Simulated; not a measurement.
# Li2Si after a short run at 600 K: unfolded bands, part 2 of 3

Aim: the bands of Li2Si after a short run at 600 K unfolded onto the small cell's zone, to see what atomic motion does to them.

DFT, LDA, plane-wave PAW, default files, scalar-relativistic.

So far. Step 2 (Dynamics at 600 K): Mean square displacement at the end: Si 0.010 Å², Li 0.079 Å².

**3. Effective bands**

The supercell folds the bands of 4 small cells together. Projecting each state on the small cell's wave vectors undoes that and gives the initial-state part of what angle-resolved photoemission maps, without matrix elements.

Contents of input.yaml:

```yaml
crystal:
  lattice:
    - [0.0, -5.0136392861, -6.1324290037]
    - [-4.3419389872, -2.5068196431, 6.1324290037]
    - [-4.3419389872, 2.5068196431, -6.1324290037]
  atoms:
    - { symbol: Si, position: [0.5607015831, 0.942175638, 0.551433103] }
    - { symbol: Si, position: [0.5565529432, 0.4384676531, 0.0655783921] }
    - { symbol: Si, position: [0.0637523725, 0.4335933858, 0.5478572034] }
    - { symbol: Si, position: [0.0867907922, 0.9579770122, 0.0564703247] }
    - { symbol: Si, position: [0.4284307998, 0.0611718266, 0.4346136067] }
    - { symbol: Si, position: [0.4427736264, 0.5702091942, 0.9354245589] }
    - { symbol: Si, position: [0.9379010077, 0.5664700173, 0.4475665152] }
    - { symbol: Si, position: [0.9350309951, 0.0689301616, 0.953244834] }
    - { symbol: Li, position: [0.2756654543, 0.2100360866, 0.3106426061] }
    - { symbol: Li, position: [0.3117833921, 0.7181091615, 0.8119314174] }
    - { symbol: Li, position: [0.7732300567, 0.6646436497, 0.2802299829] }
    - { symbol: Li, position: [0.8243304009, 0.2382508022, 0.8241238671] }
    - { symbol: Li, position: [0.7153059017, 0.836766178, 0.7139248464] }
    - { symbol: Li, position: [0.6726265513, 0.2442405995, 0.157128488] }
    - { symbol: Li, position: [0.2004118203, 0.3229510084, 0.7472188828] }
    - { symbol: Li, position: [0.1672965752, 0.8165507328, 0.2379200504] }
    - { symbol: Li, position: [0.8657388128, 0.6395764824, 0.8363733397] }
    - { symbol: Li, position: [0.844333362, 0.1618678355, 0.3335246684] }
    - { symbol: Li, position: [0.3636637357, 0.1826932153, 0.8534294858] }
    - { symbol: Li, position: [0.3498475772, 0.6604048693, 0.3277200801] }
    - { symbol: Li, position: [0.1466318954, 0.3719323119, 0.1561576849] }
    - { symbol: Li, position: [0.1612840319, 0.8628048061, 0.6514125325] }
    - { symbol: Li, position: [0.6216059799, 0.8525694896, 0.1351352918] }
    - { symbol: Li, position: [0.6438154124, 0.358162424, 0.6487243904] }
kpoints:
  mp_grid: { grid: [4, 4, 4] }
scf:
  occupations: { method: fermi_dirac, width: 0.05 }
  n_extra_bands: 25
hamiltonian:
  xc: lda
  pseudopotentials: { kind: paw }
output:
  forces: true
  stress: true
  dos:
    projected:
      site_lists:
        Si: [0, 1, 2, 3, 4, 5, 6, 7]
        Li: [8, 9, 10, 11, 12, 13, 14, 15, 16, 17, 18, 19, 20, 21, 22, 23]
    de: 0.05
    e_range: [-30, 12]
    method: { smearing: { sigma: 0.1, scheme: gaussian } }
  eigenstates:
    kpoints:
      - [0.0, 0.0, 0.0]
      - [-0.08333333, 0.08333333, -0.08333333]
      - [-0.16666667, 0.16666667, -0.16666667]
      - [-0.25, 0.25, -0.25]
      - [-0.33333333, 0.33333333, -0.33333333]
      - [-0.41666667, 0.41666667, -0.41666667]
      # [... 36 more points ...]
      - [-0.152742, -0.152742, 0.0]
      - [-0.076371, -0.076371, 0.0]
    e_range: [-9.0, 4.0]
    unfold: { supercell_matrix: [[-1, -1, 1], [-1, 1, 1], [-1, 1, -1]] }
```

Command:

```console
dft run input.yaml --threads 2 --pin off --max-ram 6144MiB --backend cpu --events-out ev --progress --plain --runs-dir out
```

Numbers of over 12 decimals in the logs are rounded to 6 here.

The program printed:

```text
[...]
Crystal: 24 atoms, lattice volume = 400.489 Å³
Basis set: ecut = 420 eV, 7887 PW (Γ)
Bands: 65, of which v1, the nominal top of the filled ones, is band 40 counted from 1 (39 counted from 0)
Symmetry: 1 space group operations
[...]
k-points: 36 of 64 (time reversal used)
[...]
SCF iter   1: F=—  HF=-8100.644138 eV  |F-HF|=—  |Δ(HF+E_count)|=         —  Δρ=5.03e-3  dr2=5.48e-2  ethr=1.77e-3  ⟨swp⟩=8.1  Hψ=12089  notcnv=0  defer=324
[...]
SCF iter   8: F=-8100.561541 eV  HF=-8100.561541 eV  |F-HF|=8.08e-9  |Δ(HF+E_count)|=   3.40e-8  Δρ=9.60e-7  dr2=1.43e-8  ethr=1.25e-10  ⟨swp⟩=14.5  Hψ=12464  notcnv=0
SCF 1 converged in 8 iterations: F = -8100.561541 eV  dr2 = 1.43e-8
[...]
NSCF: frozen V_eff on 44 k-points
SCF converged after 8 iterations
Free energy (F): -8100.561541 eV
[...]
Internal energy: -8100.516064 eV  (E = F + TS)
E sigma→0 (E₀):  -8100.538802 eV
Entropy (-TS):   -0.045477 eV (-1.895 meV/atom)
Fermi energy:    3.482264 eV
[...]
--- Forces (eV/Å), atoms counted from 1 ---
  atom   1  Si    -0.07900801     0.04617422    -0.03563511
  atom   2  Si    -0.04376576    -0.19029551     0.48193781
  atom   3  Si    -0.24516160    -0.04310800    -0.58479089
  atom   4  Si     0.08530952     0.34929451     0.20254969
  atom   5  Si    -0.22272386    -0.17235485    -0.05099238
  atom   6  Si     0.15750688     0.11845756    -0.37395136
  atom   7  Si    -0.12816628    -0.00591086     0.72126164
  atom   8  Si     0.27476921    -0.33094873    -0.00708794
  atom   9  Li    -0.05442810    -0.15955510    -0.06570076
  atom  10  Li    -0.00963564    -0.02550616     0.41353460
  atom  11  Li    -0.28100687    -0.04291248    -0.01857085
  atom  12  Li     0.30203242    -0.17131313     0.64151901
  atom  13  Li     0.24268567    -0.01653262    -0.21073842
  atom  14  Li    -0.42295391     0.32938208    -0.26765469
  atom  15  Li     0.38545581    -0.09087657     0.33044480
  atom  16  Li     0.11086792    -0.08505379    -0.20165840
  atom  17  Li    -0.45723509     0.15580055    -0.00696436
  atom  18  Li     0.04344492     0.16778088    -0.30880989
  atom  19  Li     0.41379688     0.28985535    -0.27081251
  atom  20  Li    -0.23978270     0.22633170    -0.35140248
  atom  21  Li     0.27620928    -0.00389986     0.06143949
  atom  22  Li    -0.08620194     0.17043811     0.05680289
  atom  23  Li    -0.17687127    -0.41577334    -0.24028950
  atom  24  Li     0.15486301    -0.09947814     0.08561068
  max |Σ_I F_I| component: 4.11e-5 eV/Å
--- Stress (GPa, compression-positive) ---
       -1.758638       0.296111       0.357547
        0.296111      -1.506038      -0.110574
        0.357547      -0.110574      -0.786403
  P = ⅓ Tr σ = -1.3504 GPa (-13.504 kbar)
--- Band table (eV; the first three rows and the last of 36) ---
  k-point 0: bands = [... 36 lower, 2.3417, 2.6776, 2.7901, 4.7131, 4.8054, 4.8867, 5.0009, 5.1044, ... 21 higher]
  k-point 1: bands = [... 36 lower, 2.1905, 2.3208, 2.4672, 4.1263, 4.1886, 4.2998, 4.7705, 5.0867, ... 21 higher]
  k-point 2: bands = [... 36 lower, 2.0776, 2.2787, 2.9359, 2.9594, 3.5187, 3.7687, 4.7435, 5.0660, ... 21 higher]
  k-point 35: bands = [... 36 lower, 2.2570, 2.5405, 2.6507, 3.7653, 3.7937, 3.8464, 4.3691, 4.6811, ... 21 higher]
```

It took 2.7 min on 2 threads of Arm Neoverse V1, shared host; peak memory 1.3 GiB; 5.3 min of CPU time.

This step gave:

```yaml
free_energy: -8100.5615 eV
energy_at_zero_smearing: -8100.5388 eV
smearing_term_ts: 0.04548 eV
fermi_energy: 3.482 eV
pressure: -1.350 GPa
zero_of_energy: Fermi level
share_of_occupied_states_in_no_projected_shell: 0.0317 of the occupied states in the window
dos_at_the_fermi_level: 5.668 states/eV/cell
```

A(k,E), total over k along the path and E. Zero: Fermi level.

Ten even steps from '0' (0.01 eV⁻¹) to '9' (3.57 eV⁻¹), each cell a mean:
```
111114356323123332632445520032
776897532331022113288542355521
689973101333213364345210002266
689555323000122220034100000003
311324551000002201455410000013
000122312100000233200330000020
000000110310003202100133000200
543210021023230012024013313200
345676203201543431454511473233
000235764555112343300241013211
002101334133456533100036543445
022000033421321121000001331243
310000002467410133344334457643
000000000000123300000000000001
000000000000000000000000000000
000000000012322100000000232200
000000002321112233210133211233
332001331000000000233200000000
001332000000000000000000000000
000000000000000000000000000000
000000000000000000000000000000
000000000111110000000000011111
```
Columns: k along the path (Å⁻¹) from 0 to 4.26 (not evenly spaced); rows upwards: E (eV) from -8.7 to 3.7.

Peaks of A(k,E) at the labelled points: for each region the eleven nearest the zero at most, each over 6 % of that point's highest, and the highest may be left out; weight and spread sum the levels within three half widths or 0.3 eV, so near peaks share levels. Peaks of the spectral function, the first 40 of 80 rows:

| point | weight on | E (eV) | A (1/eV) | weight near the peak | rms spread of levels (eV) |
| --- | --- | --- | --- | --- | --- |
| Γ | total | -6.04 | 3.738 | 0.937 | 0 |
| Γ | total | -3.36 | 3.733 | 0.977 | 0.047 |
| Γ | total | -0.78 | 5.304 | 1.94 | 0.056 |
| Γ | total | -0.72 | 5.29 | 1.94 | 0.056 |
| Γ | total | 1.54 | 3.559 | 1.599 | 0.105 |
| Γ | total | 1.6 | 3.554 | 1.761 | 0.149 |
| Γ | total | 2 | 1.609 | 0.613 | 0.136 |
| Γ | total | 2.58 | 5.33 | 2.507 | 0.148 |
| Γ | total | 2.86 | 4.137 | 2.306 | 0.214 |
| Γ | total | 3.16 | 2.616 | 1.425 | 0.145 |
| T | total | -6.62 | 3.858 | 0.969 | 0 |
| T | total | -1.72 | 3.329 | 0.875 | 0.063 |
| T | total | -0.92 | 5.383 | 1.925 | 0.055 |
| T | total | -0.86 | 5.344 | 1.925 | 0.055 |
| T | total | 0.88 | 3.817 | 0.942 | 0 |
| T | total | 1.98 | 4.043 | 1.431 | 0.08 |
| T | total | 2.1 | 3.753 | 1.607 | 0.117 |
| T | total | 2.4 | 2.762 | 2.421 | 0.233 |
| T | total | 2.72 | 8.609 | 2.858 | 0.071 |
| T | total | 3.22 | 1.279 | 0.314 | 0.095 |
| H_2 | total | -5.82 | 0.318 | 0.068 | 0.074 |
| H_2 | total | -5.34 | 3.73 | 0.931 | 0 |
| H_2 | total | -3.3 | 4.761 | 1.931 | 0.079 |
| H_2 | total | -3.18 | 4.705 | 1.978 | 0.093 |
| H_2 | total | -1.98 | 3.631 | 1.132 | 0.126 |
| H_2 | total | -1.54 | 3.591 | 1.044 | 0.075 |
| H_2 | total | -0.26 | 3.615 | 0.985 | 0.075 |
| H_2 | total | 2.54 | 3.559 | 0.992 | 0.043 |
| H_2 | total | 3.1 | 2.197 | 0.914 | 0.091 |
| H_2 | total | 3.18 | 2.176 | 0.914 | 0.091 |
| H_2 | total | 3.6 | 0.508 | 0.315 | 0.194 |
| H_0 | total | -5.36 | 3.668 | 0.922 | 0 |
| H_0 | total | -3.32 | 4.619 | 1.925 | 0.08 |
| H_0 | total | -3.18 | 4.668 | 1.981 | 0.093 |
| H_0 | total | -2.26 | 0.604 | 0.097 | 0.044 |
| H_0 | total | -1.94 | 3.609 | 1.041 | 0.085 |
| H_0 | total | -1.5 | 3.636 | 0.999 | 0.071 |
| H_0 | total | -0.64 | 0.543 | 0.222 | 0.125 |
| H_0 | total | -0.24 | 3.243 | 0.922 | 0.065 |
| H_0 | total | 2.4 | 3.393 | 0.946 | 0.084 |

The DOS has structure finer than the step of the table below, so its rows give means over 0.5 eV, whole bins alone (the curve runs from -11.1 to 4.67 eV). Peaks (eV: height): total -8.82: 17.7, -2.12: 19.2, 2.98: 13.0, 4.38: 15.4; Si 3p -3.52: 7.80, -2.12: 15.8, -1.43: 10.3, 0.07: 5.51; Si 3s -8.82: 13.5, -5.42: 7.07; Li 2s -3.52: 2.89, 2.58: 4.56, 2.98: 4.64, 4.28: 4.19; Li 2p* 3.08: 6.00, 4.38: 9.47.

* holds the states left over by the projection beside any projected weight of its own. The DOS by E, zero at the Fermi level; means over each step; values in states/eV/cell:

```csv
E (eV),total,Si 3p,Si 3s,Li 2s,Li 2p*
-10.0,0,0,0,0,0
-9.5,1.83,0.182,1.01,0.637,0.00462
-9.0,12.4,1.41,8.61,2.39,0.0476
-8.5,1.72,0.205,1.34,0.170,0.00800
-8.0,0,0,0,0,0
-7.5,0,0,0,0,0
-7.0,0.00644,8.2e-4,0.00288,0.00270,3.9e-5
-6.5,1.43,0.218,0.708,0.490,0.00978
-6.0,4.97,0.941,2.97,1.01,0.0473
-5.5,8.75,1.91,5.97,0.761,0.111
-5.0,0.847,0.191,0.607,0.0363,0.0124
-4.5,0,0,0,0,0
-4.0,0.523,0.360,0.00416,0.154,0.00533
-3.5,8.36,5.98,0.117,2.16,0.102
-3.0,6.53,4.96,0.140,1.32,0.109
-2.5,10.6,8.50,0.372,1.45,0.305
-2.0,14.4,11.9,0.661,1.20,0.564
-1.5,9.99,8.42,0.332,0.666,0.571
-1.0,7.79,6.50,0.191,0.573,0.523
-0.5,3.69,2.94,0.0929,0.306,0.342
0.0,4.94,3.91,0.0859,0.301,0.636
0.5,4.45,3.60,0.0428,0.138,0.675
1.0,5.04,3.84,0.166,0.235,0.800
1.5,5.83,3.33,0.557,0.802,1.14
2.0,7.32,2.11,0.921,2.25,2.04
2.5,10.5,1.55,1.20,4.04,3.66
3.0,11.7,1.47,0.961,3.94,5.34
3.5,9.89,1.57,0.597,2.52,5.20
4.0,10.8,1.44,0.461,2.52,6.41
```

Sums over each group's atoms; a table of it gives point samples, which can step over narrow peaks. DOS of the group against E, zero at the Fermi level; values in states/eV:

| E (eV) | Si: Si 3p | Si: Si 3s | Li: Li 2s |
| --- | --- | --- | --- |
| -11.07 | 0 | 0 | 0 |
| -10.68 | 0 | 0 | 0 |
| -10.28 | 0 | 0 | 0 |
| -9.88 | 0 | 0 | 0 |
| -9.47 | 0.0658 | 0.366 | 0.271 |
| -8.88 | 2.02 | 12.8 | 2.47 |
| -8.47 | 0.00148 | 0.00984 | 8.8e-4 |
| -8.07 | 0 | 0 | 0 |
| -7.67 | 0 | 0 | 0 |
| -7.28 | 0 | 0 | 0 |
| -6.88 | 3.1e-4 | 0.00109 | 0.00104 |
| -6.47 | 0.259 | 0.856 | 0.635 |
| -6.08 | 0.886 | 2.87 | 1.08 |
| -5.67 | 1.67 | 5.23 | 0.895 |
| -5.08 | 0.0747 | 0.243 | 0.00936 |
| -4.67 | 0 | 0 | 0 |
| -4.28 | 0 | 0 | 0 |
| -3.88 | 0.452 | 0.00456 | 0.199 |
| -3.48 | 7.58 | 0.137 | 2.73 |
| -3.08 | 5.47 | 0.171 | 1.49 |
| -2.67 | 4.70 | 0.147 | 0.951 |
| -2.27 | 12.5 | 0.674 | 1.85 |
| -1.88 | 8.93 | 0.521 | 0.678 |
| -1.48 | 10.1 | 0.349 | 0.811 |
| -0.88 | 5.55 | 0.149 | 0.541 |
| -0.47 | 2.59 | 0.0571 | 0.294 |
| -0.07 | 3.66 | 0.0703 | 0.279 |
| 0.33 | 3.34 | 0.0627 | 0.141 |
| 0.72 | 4.51 | 0.0413 | 0.194 |
| 1.12 | 3.43 | 0.264 | 0.244 |
| 1.52 | 2.90 | 0.474 | 0.745 |
| 1.93 | 1.84 | 0.699 | 1.78 |
| 2.33 | 1.76 | 1.22 | 3.47 |
| 2.92 | 1.55 | 1.09 | 4.46 |
| 3.33 | 1.62 | 0.659 | 2.82 |
| 3.73 | 1.32 | 0.377 | 1.63 |
| 4.12 | 1.41 | 0.557 | 3.28 |
| 4.53 | 1.46 | 0.477 | 3.71 |

This run's widths, added to any smearing of the DOS itself: Gaussian 0.1 eV, Lorentzian 0.2 eV plus 0.08 an eV of depth. The intensity by binding energy, zero at the Fermi level; values in % of the maximum within 13 eV:

```
binding energy (eV)  21.2 eV  40.8 eV  1486.7 eV  5414.7 eV
               -1.0     2.13     2.15       1.71       1.09
               -0.5     3.68     3.71       2.72       1.57
                0.0     18.1     18.3       11.5       5.16
                0.5     30.4     30.4       19.1       8.77
                1.0     54.8     56.3       35.3       15.9
                1.5     70.6     73.5       47.7       22.6
                2.0     92.3     94.3       62.7       31.5
                2.5     79.3     75.0       47.2       23.2
                3.0     60.9     52.8       31.2       15.1
                3.5     61.3     49.8       28.5       14.1
                4.0     20.6     17.8       14.1       9.81
                4.5     11.1     11.7       16.2       14.8
                5.0     18.0     22.8       42.7       42.1
                5.5     38.9     50.2       98.9       98.9
                6.0     33.4     38.1       71.2       71.2
                6.5     18.5     19.2       34.1       34.0
                7.0     8.78     9.45       17.0       17.0
                7.5     7.37     8.29       15.6       15.7
                8.0     10.8     12.6       24.9       25.2
                8.5     24.9     29.6       60.5       61.6
                9.0     42.2     47.9       95.8       97.7
                9.5     24.6     26.0       50.1       50.9
               10.0     9.84     10.5       20.0       20.3
               10.5     4.90     5.28       10.0       10.2
               11.0     2.95     3.20       6.03       6.08
```

Maxima picked by a test of local sharpness, so broad peaks and shoulders can be missing; peaks within 0.45 eV of a curve's cut are left out. Valence peaks, by row:

```
photon energy (eV)  binding energy (eV)  height (% of the maximum within 13 eV)  main shell  its share (%)
              21.2                    9                                   42.51       Li 2s          46.73
              21.2                  5.6                                    39.9       Si 3s          47.08
              21.2                 3.35                                   66.07       Si 3p          48.72
              21.2                 2.15                                     100       Si 3p          67.69
              21.2                 1.45                                   71.33       Si 3p          73.33
              40.8                 8.95                                   48.57       Si 3s           75.4
              40.8                 5.55                                   50.92       Si 3s          71.62
              40.8                  3.3                                   54.56       Si 3p          73.25
              40.8                 2.15                                     100       Si 3p          83.12
              40.8                 1.45                                   74.14       Si 3p          86.64
              1487                 8.95                                   97.66       Si 3s          96.65
              1487                 5.55                                     100       Si 3s          93.99
              1487                  2.1                                   65.81       Si 3p          73.62
              1487                 1.45                                   47.91       Si 3p          77.91
              5415                 8.95                                   99.57       Si 3s          98.91
              5415                 5.55                                     100       Si 3s          98.06
              5415                  2.1                                      33       Si 3s          52.59
```

The intensity has structure finer than the step of the table below, so its rows give means over 1 eV, whole bins alone (the curve runs from -11.1 to 1.38 eV). Peaks (eV: height): Si K-beta -2.1: 99.8; Si K-beta, E along x -1.4: 98.1; Si K-beta, E along y -1.4: 94.8; Si K-beta, E along z -5.5: 29.4, -2.1: 113; Si L2,3 -8.9: 99.9, -5.5: 99.3, -2.1: 17.0.

Shapes are the site's partial DOS without matrix elements, which overweights lines from ligand s bands. Table of intensity by emission energy less the core level's binding energy, zero at the Fermi level; means over each step; values in % of the unpolarised maximum:

```csv
emission energy less the core level's binding energy (eV),Si K-beta,"Si K-beta, E along x","Si K-beta, E along y","Si K-beta, E along z","Si L2,3"
-10,2.30,0.604,0.604,5.69,19.6
-9,5.20,0.836,0.851,13.9,79.6
-8,3.30,1.13,1.13,7.64,24.5
-7,3.88,1.80,1.79,8.03,14.7
-6,9.89,3.48,3.48,22.7,66.4
-5,11.0,6.79,6.73,19.4,45.1
-4,24.5,29.2,28.9,15.4,5.94
-3,61.0,66.2,65.0,51.8,6.47
-2,92.9,91.9,89.6,97.0,13.5
-1,65.1,81.1,80.3,33.5,6.43
0,23.4,29.5,30.2,7.68,1.60
```

Shapes are the site's partial DOS without matrix elements, which overweights lines from ligand s bands. Emission peaks, by row:

```csv
line,energy (eV),height (%)
Si K-beta,-8.95,5.83
Si K-beta,-5.5,12.85
Si K-beta,-2.1,100
"Si K-beta, E along x",-2.05,94.46
"Si K-beta, E along x",-1.4,98.17
"Si K-beta, E along y",-2.05,92.51
"Si K-beta, E along y",-1.4,94.88
"Si K-beta, E along z",-8.95,15.76
"Si K-beta, E along z",-5.55,29.46
"Si K-beta, E along z",-2.15,113.6
"Si L2,3",-8.95,100
"Si L2,3",-5.55,99.43
"Si L2,3",-2.1,17.03
```

The spectra weight each projected shell by its atomic cross section (Dirac–Hartree–Slater) and angular factor, for unpolarised light with the analyser at 54.7° from the beam. Broadening, on top of any smearing of the DOS itself: a Gaussian of 0.1 eV and a Lorentzian of 0.2 eV plus 0.08 times the binding energy (full widths), Fermi edge at 300 K. Curves are cut 10 eV under the photon energy, above any shell that the free atom's threshold puts out of reach, or at the lower edge of the window: 11.2 eV at 21.2 eV, 11.2 eV at 40.8 eV, 11.2 eV at 1486.7 eV and 11.2 eV at 5414.7 eV. A star in tables and legends marks shells that hold the states left over by the projection (3.2 % of the filled ones), a stand-in for orbitals that the files don't project on. Dipole terms alone, which is rough above 3 keV; no background, satellites or final-state effects.

How the area divides among the shells (%):

```
shell  21.2 eV  40.8 eV  1486.7 eV  5414.7 eV
Li 2s     35.5     12.8        0.8        0.4
Si 3s     16.6     31.1       70.6       88.7
Si 3p     46.6     55.8       28.5       10.9
```

Cross sections used, in Mb an electron:

```
shell  21.2 eV  40.8 eV  1486.7 eV  5414.7 eV
Li 2s     0.47     0.14     1.1e-5     1.7e-7
Si 3s     0.13     0.19     5.3e-4     2.1e-5
Si 3p     0.15     0.14     8.8e-5     1.1e-6
```

States with weight above 0.08 nearest the zero at Γ of the zone, within the window kept, -9.0 to 3.9 eV (levels that the program groups as degenerate share a row):

```csv
E (eV),"weight, total"
-0.81,0.97
-0.69,0.97
1.23,0.23
1.32,0.18
1.40,0.36
1.52,0.48
1.62,0.58
1.89,0.16
2.00,0.19
2.08,0.09
```

States with weight above 0.08 nearest the zero at T of the zone, within the window kept, -9.0 to 3.9 eV (levels that the program groups as degenerate share a row):

```csv
E (eV),"weight, total"
-1.71,0.82
-0.94,0.96
-0.83,0.96
0.89,0.94
1.98,0.77
2.11,0.62
2.32,0.22
2.40,0.27
2.56,0.47
2.69,0.84
```

States with weight above 0.08 nearest the zero at H2 of the zone, within the window kept, -9.0 to 3.9 eV (levels that the program groups as degenerate share a row):

| E (eV) | weight, total |
| --- | --- |
| -3.17 | 0.92 |
| -1.98 | 0.85 |
| -1.69 | 0.17 |
| -1.53 | 0.83 |
| -0.26 | 0.89 |
| 2.53 | 0.75 |
| 2.56 | 0.09 |
| 2.65 | 0.15 |
| 3.09 | 0.36 |
| 3.19 | 0.31 |

States with weight above 0.08 nearest the zero at H0 of the zone, within the window kept, -9.0 to 3.9 eV (levels that the program groups as degenerate share a row):

```csv
E (eV),"weight, total"
-1.94,0.80
-1.86,0.09
-1.68,0.11
-1.50,0.85
-0.43,0.14
-0.25,0.79
2.40,0.83
2.64,0.08
2.92,0.11
3.10,0.36
```

The DOS rests on a finite mesh, so a small value at the Fermi level is uncertain. At the Fermi level the DOS is 5.67 states/eV a cell.

(Part 2 of 3 ends here.)

[Logs are printed without paths, hosts, clocks, repeated set-up lines and the standing remarks that a program may print on its own settings, such as how far it seeks lower states.]

[Hosts, paths, dates, database ids (printed as entryN), source tags and the programs' standing remarks are cut or masked in the printed files.]

[Maps of the electrostatic potential energy from the program leave out the sawtooth potential of an applied field or a dipole correction, so their vacuum need not be flat; work functions include it.]
